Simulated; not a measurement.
## Rb_Mg in MgF2 (P4_2/mnm), charge −1

One charge state (−1) of a substitutional impurity in MgF2 (P4_2/mnm), run in a cell of 72 host atoms with 1 Mg taken out and 1 Rb put in.

Program: an electronic-structure code. Level of theory: plane-wave PAW DFT, PBEsol; relaxation and single points of a defect supercell at fixed charge in a uniform background. Results are calculated unless marked as measured.

### Step 1. The structure

The cell holds 72 atoms: 23 Mg, 48 F and 1 Rb. Its edges and angles: a = 9.279 Å, b = 9.279 Å, c = 9.191 Å, α = 90.0°, β = 90.0°, γ = 90.0°. It derives from MgF2 (space group P4_2/mnm). Nearest the centre at fractional (0.500, 0.500, 0.667): Rb68 at 0.00 Å, F15 at 1.99 Å, F71 at 1.99 Å, F28 at 2.00 Å, F54 at 2.00 Å, F34 at 2.00 Å, F48 at 2.00 Å, Mg62 at 3.06 Å. The cell carries charge −1.

The host's dielectric constants go in as inputs: (2.03, 2.03, 2.06) for the electrons alone, (5.73, 5.73, 4.84) with the ions, from a response run on this crystal (DFPT, PBEsol) at that run's own cell.

The cell's shortest repeat is 9.2 Å.

### Step 2. Relaxation, PBEsol

Random displacements of about 0.05 Å break the site symmetry at the start, so that the relaxation can reach a distorted minimum if there is one. Forces are taken at one point at (¼, ¼, ¼). The cell holds 1 electron more than the neutral one, with a uniform background that keeps it neutral on the whole.

Contents of qm1.relax/input.yaml:

```yaml
crystal:
  lattice:
    - [9.27873723, 0.0, 0.0]
    - [0.0, 9.27873723, 0.0]
    - [0.0, 0.0, 9.19092355]
  atoms:
    - { symbol: Mg, position: [0.25, 0.25, 0.16666667] }
    - { symbol: Mg, position: [0.0, 0.0, 0.0] }
    - { symbol: F, position: [0.34826869, 0.34826869, 0.0] }
    - { symbol: F, position: [0.40173131, 0.09826869, 0.16666667] }
    - { symbol: F, position: [0.15173131, 0.15173131, 0.0] }
    - { symbol: F, position: [0.09826869, 0.40173131, 0.16666667] }
    - { symbol: Mg, position: [0.25, 0.25, 0.5] }
    - { symbol: Mg, position: [0.0, 0.0, 0.33333333] }
    - { symbol: F, position: [0.34826869, 0.34826869, 0.33333333] }
    - { symbol: F, position: [0.40173131, 0.09826869, 0.5] }
    - { symbol: F, position: [0.15173131, 0.15173131, 0.33333333] }
    - { symbol: F, position: [0.09826869, 0.40173131, 0.5] }
    - { symbol: Mg, position: [0.25, 0.25, 0.83333333] }
    - { symbol: Mg, position: [0.0, 0.0, 0.66666667] }
    - { symbol: F, position: [0.34826869, 0.34826869, 0.66666667] }
    - { symbol: F, position: [0.40173131, 0.09826869, 0.83333333] }
    - { symbol: F, position: [0.15173131, 0.15173131, 0.66666667] }
    - { symbol: F, position: [0.09826869, 0.40173131, 0.83333333] }
    - { symbol: Mg, position: [0.25, 0.75, 0.16666667] }
    - { symbol: Mg, position: [0.0, 0.5, 0.0] }
    - { symbol: F, position: [0.34826869, 0.84826869, 0.0] }
    - { symbol: F, position: [0.40173131, 0.59826869, 0.16666667] }
    - { symbol: F, position: [0.15173131, 0.65173131, 0.0] }
    - { symbol: F, position: [0.09826869, 0.90173131, 0.16666667] }
    - { symbol: Mg, position: [0.25, 0.75, 0.5] }
    - { symbol: Mg, position: [0.0, 0.5, 0.33333333] }
    - { symbol: F, position: [0.34826869, 0.84826869, 0.33333333] }
    - { symbol: F, position: [0.40173131, 0.59826869, 0.5] }
    - { symbol: F, position: [0.15173131, 0.65173131, 0.33333333] }
    - { symbol: F, position: [0.09826869, 0.90173131, 0.5] }
    - { symbol: Mg, position: [0.25, 0.75, 0.83333333] }
    - { symbol: Mg, position: [0.0, 0.5, 0.66666667] }
    - { symbol: F, position: [0.34826869, 0.84826869, 0.66666667] }
    - { symbol: F, position: [0.40173131, 0.59826869, 0.83333333] }
    - { symbol: F, position: [0.15173131, 0.65173131, 0.66666667] }
    - { symbol: F, position: [0.09826869, 0.90173131, 0.83333333] }
    - { symbol: Mg, position: [0.75, 0.25, 0.16666667] }
    - { symbol: Mg, position: [0.5, 0.0, 0.0] }
    - { symbol: F, position: [0.84826869, 0.34826869, 0.0] }
    - { symbol: F, position: [0.90173131, 0.09826869, 0.16666667] }
    - { symbol: F, position: [0.65173131, 0.15173131, 0.0] }
    - { symbol: F, position: [0.59826869, 0.40173131, 0.16666667] }
    - { symbol: Mg, position: [0.75, 0.25, 0.5] }
    - { symbol: Mg, position: [0.5, 0.0, 0.33333333] }
    - { symbol: F, position: [0.84826869, 0.34826869, 0.33333333] }
    - { symbol: F, position: [0.90173131, 0.09826869, 0.5] }
    - { symbol: F, position: [0.65173131, 0.15173131, 0.33333333] }
    - { symbol: F, position: [0.59826869, 0.40173131, 0.5] }
    - { symbol: Mg, position: [0.75, 0.25, 0.83333333] }
    - { symbol: Mg, position: [0.5, 0.0, 0.66666667] }
    - { symbol: F, position: [0.84826869, 0.34826869, 0.66666667] }
    - { symbol: F, position: [0.90173131, 0.09826869, 0.83333333] }
    - { symbol: F, position: [0.65173131, 0.15173131, 0.66666667] }
    - { symbol: F, position: [0.59826869, 0.40173131, 0.83333333] }
    - { symbol: Mg, position: [0.75, 0.75, 0.16666667] }
    - { symbol: Mg, position: [0.5, 0.5, 0.0] }
    - { symbol: F, position: [0.84826869, 0.84826869, 0.0] }
    - { symbol: F, position: [0.90173131, 0.59826869, 0.16666667] }
    - { symbol: F, position: [0.65173131, 0.65173131, 0.0] }
    - { symbol: F, position: [0.59826869, 0.90173131, 0.16666667] }
    - { symbol: Mg, position: [0.75, 0.75, 0.5] }
    - { symbol: Mg, position: [0.5, 0.5, 0.33333333] }
    - { symbol: F, position: [0.84826869, 0.84826869, 0.33333333] }
    - { symbol: F, position: [0.90173131, 0.59826869, 0.5] }
    - { symbol: F, position: [0.65173131, 0.65173131, 0.33333333] }
    - { symbol: F, position: [0.59826869, 0.90173131, 0.5] }
    - { symbol: Mg, position: [0.75, 0.75, 0.83333333] }
    - { symbol: Rb, position: [0.5, 0.5, 0.66666667] }
    - { symbol: F, position: [0.84826869, 0.84826869, 0.66666667] }
    - { symbol: F, position: [0.90173131, 0.59826869, 0.83333333] }
    - { symbol: F, position: [0.65173131, 0.65173131, 0.66666667] }
    - { symbol: F, position: [0.59826869, 0.90173131, 0.83333333] }
  host:
    repeats: [2, 2, 3]
    atoms:
      - { symbol: Mg, position: [0.5, 0.5, 0.5] }
      - { symbol: Mg, position: [0.0, 0.0, 0.0] }
      - { symbol: F, position: [0.69653738, 0.69653738, 0.0] }
      - { symbol: F, position: [0.80346262, 0.19653738, 0.5] }
      - { symbol: F, position: [0.30346262, 0.30346262, 0.0] }
      - { symbol: F, position: [0.19653738, 0.80346262, 0.5] }
total_charge: -1
basis:
  ecutwfc: 420
  xc_grid: 2
hamiltonian:
  xc: pbesol
  pseudopotentials: { kind: paw, paw: { folder: soft_1 }, xc_functional: pbe }
kpoints:
  mp_grid: { grid: [1, 1, 1], shift: [0.25, 0.25, 0.25] }
scf:
  occupations: { method: fixed }
  max_iter: 80
output:
  forces: true
  charged_corrections:
    epsilon: [2.03, 2.03, 2.06]
    static_epsilon: [5.73, 5.73, 4.84]
    defect_position: [0.5, 0.5, 0.666667]
relax:
  f_tol: 0.02
  max_steps: 80
  random_displacement: { amplitude: 0.05, seed: 859 }
checkpoint:
  write: "../qm1.relax.run"
  compress: false
  write_wavefunctions: true
  write_every: 100000
```

Launch:

```console
> dft run input.yaml --threads 4 --pin off --max-ram 15073MiB --backend cpu --events-out ev --progress --plain --runs-dir out
```

Numbers of over 12 decimals in the logs are rounded to 6 here.

What it wrote:

```text
[... repeated set-up lines and file paths are left out, and long positions are rounded to six places ...]
Engine: dft, aarch64-unknown-linux-gnu
Pseudopotentials: kind: paw
Pseudopotential: Mg, paw, valence charge 10, recommended cutoff 420 eV (normal), soft_1/Mg.paw
Pseudopotential: F, paw, valence charge 7, recommended cutoff 420 eV (normal), soft_1/F.paw
Pseudopotential: Rb, paw, valence charge 9, recommended cutoff 420 eV (normal), soft_1/Rb.paw
Functional definition: PBEsol
  exchange = pbesol_x
  correlation = pbesol_c
Crystal: 72 atoms, lattice volume = 791.292 Å³
Basis set: ecut = 420 eV, 15483 PW (Γ), exchange–correlation on 128×128×128 points (8 copies of the dense FFT grid, shifted against one another)
Bands: 360, of which v1, the nominal top of the filled ones, is band 288 counted from 1 (287 counted from 0)
Symmetry: 1 space group operations
k-points: 1
Non-local potential: Mg, projectors of the file, l = 0: 3, l = 1: 2, l = 2: 1
Non-local potential: F, projectors of the file, l = 0: 2, l = 1: 2, l = 2: 1
Non-local potential: Rb, projectors of the file, l = 0: 3, l = 1: 2, l = 2: 2
PAW form: soft (Blöchl's): semilocal exchange-correlation on the pseudo side does not see the compensation charge
PAW frozen core: Mg, regenerated for the run's functional, and the local potential with it (the file was generated under x = pbe(κ = 0.804, μ = 0.219515), c = pbe(β = 0.066725))
PAW frozen core: F, regenerated for the run's functional, and the local potential with it (the file was generated under x = pbe(κ = 0.804, μ = 0.219515), c = pbe(β = 0.066725))
PAW frozen core: Rb, regenerated for the run's functional, and the local potential with it (the file was generated under x = pbe(κ = 0.804, μ = 0.219515), c = pbe(β = 0.066725))
PAW one-centre angular grid: Mg, 110 points (default); XC on 64 Gauss nodes
PAW one-centre angular grid: F, 110 points (default); XC on 64 Gauss nodes
PAW one-centre angular grid: Rb, 110 points (default); XC on 64 Gauss nodes
Initial density: superposition of atomic densities (chi_scale 0.1, normalization cell, long waves kept (reshape's long-wave potential 0.07 eV rms))
Initial wavefunctions: pseudopotential atomic-orbital guess
Functional: x = pbesol(κ = 0.804, μ = 0.123457), c = pbesol(β = 0.046)
SCF iter   1: F=—  HF=-85745.053815 eV  |F-HF|=—  |Δ(HF+E_count)|=         —  Δρ=1.17e-1  dr2=7.98e1  ethr=3.10e-3  ⟨swp⟩=5.0  Hψ=1066  notcnv=0  defer=69
preconditioner: auto → Resta (q_TF=auto, 2.588 Å⁻¹)  ε∞=3.0  [insulator: Δε(μ)=6.056 eV  Ē_g=18.335 eV  n_scr=250 (ndim 8)  ℏωp=26.1 eV  f_vac=0.002  ε∞_Penn≈3.0]
SCF iter   2: F=—  HF=-85720.943719 eV  |F-HF|=—  |Δ(HF+E_count)|=    2.41e1  Δρ=4.70e-2  dr2=1.69e1  ethr=3.10e-3  ⟨swp⟩=3.0  Hψ=657  notcnv=0  defer=68
SCF iter   3: F=—  HF=-85717.300172 eV  |F-HF|=—  |Δ(HF+E_count)|=    3.64e0  Δρ=1.86e-2  dr2=3.29e0  ethr=2.94e-3  ⟨swp⟩=2.0  Hψ=534  notcnv=0  defer=68
SCF iter   4: F=—  HF=-85716.485860 eV  |F-HF|=—  |Δ(HF+E_count)|=   8.14e-1  Δρ=4.59e-3  dr2=1.89e-1  ethr=5.71e-4  ⟨swp⟩=2.0  Hψ=536  notcnv=0  defer=68
SCF iter   5: F=—  HF=-85716.492066 eV  |F-HF|=—  |Δ(HF+E_count)|=   6.21e-3  Δρ=1.62e-3  dr2=1.54e-2  ethr=3.28e-5  ⟨swp⟩=2.0  Hψ=653  notcnv=0  defer=70
SCF iter   6: F=—  HF=-85716.498631 eV  |F-HF|=—  |Δ(HF+E_count)|=   6.57e-3  Δρ=1.15e-3  dr2=5.85e-3  ethr=2.68e-6  ⟨swp⟩=3.0  Hψ=563  notcnv=0  defer=70
SCF iter   7: F=—  HF=-85716.500147 eV  |F-HF|=—  |Δ(HF+E_count)|=   1.52e-3  Δρ=1.89e-4  dr2=2.21e-4  ethr=1.02e-6  ⟨swp⟩=2.0  Hψ=485  notcnv=0  defer=70
SCF iter   8: F=—  HF=-85716.500391 eV  |F-HF|=—  |Δ(HF+E_count)|=   2.44e-4  Δρ=4.72e-5  dr2=1.40e-5  ethr=3.84e-8  ⟨swp⟩=2.0  Hψ=559  notcnv=0  defer=70
SCF iter   9: F=-85716.500407 eV  HF=-85716.500406 eV  |F-HF|=4.76e-7  |Δ(HF+E_count)|=   1.55e-5  Δρ=2.44e-5  dr2=3.00e-6  ethr=1.74e-9  ⟨swp⟩=4.0  Hψ=1091  notcnv=0
SCF 1 converged in 9 iterations: F = -85716.500407 eV  dr2 = 3.00e-6
  greatest PAW one-centre occupation: 1.000 electrons in one spin orbital (limit 2), on the Mg atom at site 31 (counted from 0), in its partial waves of l = 0
relax step   1: F+E_penalty+E_count = -85716.50040689 eV  Δ(F+E_penalty+E_count) = +0.000e0 eV  max|allowed force component| = 6.821e0 eV/Å  Δτ_max = 0.0000 Å  (9 SCF iters, dr2 threshold 1.00e-5 eV, accepted)
[... the SCF cycles and remarks between the steps are left out from here to the last step ...]
relax step   2: F+E_penalty+E_count = -85722.42561940 eV  Δ(F+E_penalty+E_count) = -5.925e0 eV  max|allowed force component| = 2.706e0 eV/Å  Δτ_max = 0.1949 Å  (5 SCF iters, dr2 threshold 1.00e-4 eV, accepted)
relax step   3: F+E_penalty+E_count = -85724.74604373 eV  Δ(F+E_penalty+E_count) = -2.320e0 eV  max|allowed force component| = 5.313e-1 eV/Å  Δτ_max = 0.2000 Å  (6 SCF iters, dr2 threshold 1.00e-4 eV, accepted)
relax step   4: F+E_penalty+E_count = -85724.96717639 eV  Δ(F+E_penalty+E_count) = -2.211e-1 eV  max|allowed force component| = 1.704e-1 eV/Å  Δτ_max = 0.2000 Å  (6 SCF iters, dr2 threshold 1.76e-5 eV, accepted)
relax step   5: F+E_penalty+E_count = -85725.01660857 eV  Δ(F+E_penalty+E_count) = -4.943e-2 eV  max|allowed force component| = 1.364e-1 eV/Å  Δτ_max = 0.2000 Å  (7 SCF iters, dr2 threshold 1.81e-6 eV, accepted)
relax step   6: F+E_penalty+E_count = -85725.02801018 eV  Δ(F+E_penalty+E_count) = -1.140e-2 eV  max|allowed force component| = 3.465e-2 eV/Å  Δτ_max = 0.0411 Å  (6 SCF iters, dr2 threshold 1.91e-6 eV, accepted)
SCF iter   1: F=—  HF=-85725.026698 eV  |F-HF|=—  |Δ(HF+E_count)|=         —  Δρ=3.75e-4  dr2=8.99e-4  ethr=1.53e-6  ⟨swp⟩=4.0  Hψ=645  notcnv=0  defer=70
SCF iter   2: F=—  HF=-85725.026464 eV  |F-HF|=—  |Δ(HF+E_count)|=   2.35e-4  Δρ=1.84e-4  dr2=1.96e-4  ethr=1.56e-7  ⟨swp⟩=2.0  Hψ=586  notcnv=0  defer=68
SCF iter   3: F=—  HF=-85725.026436 eV  |F-HF|=—  |Δ(HF+E_count)|=   2.74e-5  Δρ=4.15e-5  dr2=8.40e-6  ethr=3.40e-8  ⟨swp⟩=2.0  Hψ=535  notcnv=0  defer=68
SCF iter   4: F=—  HF=-85725.028274 eV  |F-HF|=—  |Δ(HF+E_count)|=   1.84e-3  Δρ=1.67e-5  dr2=1.31e-6  ethr=1.46e-9  ⟨swp⟩=2.0  Hψ=552  notcnv=0  defer=68
SCF iter   5: F=—  HF=-85725.028274 eV  |F-HF|=—  |Δ(HF+E_count)|=   1.75e-8  Δρ=3.76e-6  dr2=1.07e-7  ethr=2.27e-10  ⟨swp⟩=2.0  Hψ=494  notcnv=0  defer=68
SCF iter   6: F=-85725.028274 eV  HF=-85725.028274 eV  |F-HF|=1.14e-8  |Δ(HF+E_count)|=   5.08e-8  Δρ=2.05e-6  dr2=1.97e-8  ethr=1.74e-11  ⟨swp⟩=4.0  Hψ=1130  notcnv=0
SCF 7 converged in 6 iterations: F = -85725.028274 eV  dr2 = 1.97e-8
relax step   7: F+E_penalty+E_count = -85725.02827356 eV  Δ(F+E_penalty+E_count) = -2.634e-4 eV  max|allowed force component| = 2.425e-3 eV/Å  Δτ_max = 0.0080 Å  (6 SCF iters, accepted)
NSCF: frozen V_eff on 1 k-points
the band table was solved once a step of the walk had ended and its energy, with any forces and stress, was formed, with the checks that follow a solve (1526 applications of the Hamiltonian). They found nothing against the state; [...]
SCF converged after 6 iterations
Free energy (F): -85725.028274 eV
Harris-Foulkes:  -85725.028274 eV  (|F-HF|=1.14e-8)
Internal energy: -85725.028274 eV  (E = F + TS)
E sigma→0 (E₀):  -85725.028274 eV
Fermi energy:    2.942278 eV
--- Per-component energies (eV) ---
  E_band       = -9495.027630
  E_kinetic    = 11390.034947
  E_local      = -65777.262418  (includes V_loc(G=0)·N_el)
  E_nonlocal   = 8888.539727
  E_hartree    = 23094.599404
  E_xc         = -4419.058763
  E_vxc        = -5678.346274  (∫ρ·V_xc dr)
  E_paw        = -18758.471924  (= ΣΔE_a)
  E_vpaw       = -4507.230002  (= ΣTr[D̂ρ^β])
  E_aug_tail   = 0.029398  (compensation charges beyond the density's cutoff)
  E_ewald      = -40146.953398
  E_core_change = 3.514752  (= ΣΔE_core)
  E_smearing   = -0.000000  (= −TS)
  E_closure    = -0.000000  (closes the sum)
  E_deformation_potential = -13.135688  (in the stress; not in F)
  Σ components = -85725.028274   (vs F -85725.028274, Δ=0.00e0)
--- Forces (eV/Å), atoms counted from 1 ---
  atom   1  Mg     0.00033086     0.00003457     0.00006410
  atom   2  Mg    -0.00065831     0.00063833    -0.00078447
  [... 12 atoms left out ...]
  atom  15  F      0.00042261     0.00136181     0.00003970
  [... 12 atoms left out ...]
  atom  28  F     -0.00008792     0.00004948     0.00098698
  [... 5 atoms left out ...]
  atom  34  F     -0.00005282     0.00002424    -0.00088792
  atom  35  F      0.00093193    -0.00035340     0.00003683
  [... 12 atoms left out ...]
  atom  48  F      0.00057240    -0.00103663    -0.00076139
  [... 5 atoms left out ...]
  atom  54  F      0.00067930    -0.00085348     0.00079815
  [... 1 atom left out ...]
  atom  56  Mg    -0.00042391     0.00020858     0.00242512
  [... 5 atoms left out ...]
  atom  62  Mg    -0.00020766     0.00028072    -0.00228459
  [... 5 atoms left out ...]
  atom  68  Rb     0.00164502    -0.00130755    -0.00031915
  [... 2 atoms left out ...]
  atom  71  F     -0.00123585    -0.00041388     0.00003633
  [... 1 atom left out ...]
  max |Σ_I F_I| component: 4.65e-5 eV/Å
--- Charged-cell corrections in eV (Makov–Payne, q = -1.000 e, ε = [5.730, 5.730, 4.840]) ---
  F (periodic)     = -85725.028274  (uncorrected; the corrections below are reported, never added to it)
  E_corr1          = +0.406973  (monopole, q²α_M/2ε̄L, of the cell on which ε is isotropic)
  F Makov-Payne    = -85724.621301  (F + E_corr1; no measured alignment; for a localised charge, not one spread in a band: unchecked)
  no potential alignment in this run, which stands beside a crystal: run the host's input off dft write-host-input, and read the two finished runs by dft place-levels (neither reads a slab, a wire or a sheet, whose cell leaves a vacuum)
--- Band table (eV) ---
  k-point 0: bands = ["-68.2948", "-68.2947", "-68.1995", "-68.1982", [... 352 left out ...] "18.0007", "18.0740", "18.0771", "18.1208"]
--- Relaxed structure (7 steps of the walk, 7 accepted, 0 SCFs on fresh bases) ---
  F+E_penalty+E_count = -85725.02827356 eV   max|allowed force component| = 2.425e-3 eV/Å
  atoms:
    - { symbol: Mg, position: [0.249633, 0.253896, 0.166642] }
    - { symbol: Mg, position: [0.001411, -0.000873, 0.002083] }
    [... 12 atoms left out ...]
    - { symbol: F, position: [0.306993, 0.342470, 0.666645] }
    [... 12 atoms left out ...]
    - { symbol: F, position: [0.391889, 0.608662, 0.468962] }
    [... 5 atoms left out ...]
    - { symbol: F, position: [0.391901, 0.608677, 0.864331] }
    - { symbol: F, position: [0.150043, 0.653464, 0.666646] }
    [... 12 atoms left out ...]
    - { symbol: F, position: [0.620423, 0.380225, 0.440246] }
    [... 5 atoms left out ...]
    - { symbol: F, position: [0.620455, 0.380251, 0.893051] }
    [... 1 atom left out ...]
    - { symbol: Mg, position: [0.498536, 0.502032, 0.005331] }
    [... 5 atoms left out ...]
    - { symbol: Mg, position: [0.498527, 0.502024, 0.327959] }
    [... 5 atoms left out ...]
    - { symbol: Rb, position: [0.528771, 0.471691, 0.666651] }
    [... 2 atoms left out ...]
    - { symbol: F, position: [0.658064, 0.693465, 0.666646] }
    [... 1 atom left out ...]
```

It took 98 s on 4 threads of Arm Neoverse V1, shared host; peak memory 1.8 GiB; 6 min of CPU time.

Step by step:

| step | energy less that of the first step (eV) | largest force component (eV/Å) |
| --- | --- | --- |
| 1 | 0.0000 | 6.8213 |
| 2 | -5.9252 | 2.7061 |
| 3 | -8.2456 | 0.5313 |
| 4 | -8.4668 | 0.1704 |
| 5 | -8.5162 | 0.1364 |
| 6 | -8.5276 | 0.0346 |
| 7 | -8.5279 | 0.0024 |

The atoms that moved most (Å, from the sites as typed, ahead of the random displacement, the mean shift of all atoms taken out):

| atom | dx | dy | dz | length |
| --- | --- | --- | --- | --- |
| F54 | 0.203 | -0.202 | 0.549 | 0.619 |
| F48 | 0.203 | -0.202 | -0.549 | 0.619 |
| F15 | -0.386 | -0.056 | 0.000 | 0.390 |
| F71 | 0.056 | 0.385 | 0.000 | 0.389 |
| Rb68 | 0.264 | -0.265 | 0.000 | 0.374 |
| F34 | -0.094 | 0.094 | 0.285 | 0.315 |
| F28 | -0.094 | 0.094 | -0.285 | 0.315 |
| F39 | 0.155 | -0.114 | 0.059 | 0.201 |

The largest force component ends at 0.0024 eV/Å, within the tolerance of 0.02 eV/Å. The energy fell by 8.53 eV, counted from the randomly displaced start.

Neighbours of Rb68 at the end:

| atom | distance (Å) |
| --- | --- |
| F15 | 2.382 |
| F71 | 2.382 |
| F54 | 2.403 |
| F48 | 2.403 |
| F34 | 2.555 |
| F28 | 2.555 |
| F53 | 3.135 |
| F51 | 3.136 |
| Mg56 | 3.138 |
| Mg62 | 3.138 |

(Part 1 of 2 ends here.)

[Logs are printed without paths, hosts, clocks, repeated set-up lines and the standing remarks that a program may print on its own settings, such as how far it seeks lower states.]

[Hosts, paths, dates, database ids (printed as entryN), source tags and the programs' standing remarks are cut or masked in the printed files.]

[A defect's name tells the site on which it was built; relaxed atoms can leave that site.]

[For some hosts the program warned that the k-mesh of the response run may be too coarse for force constants and the static dielectric constant; such warnings are not shown here.]
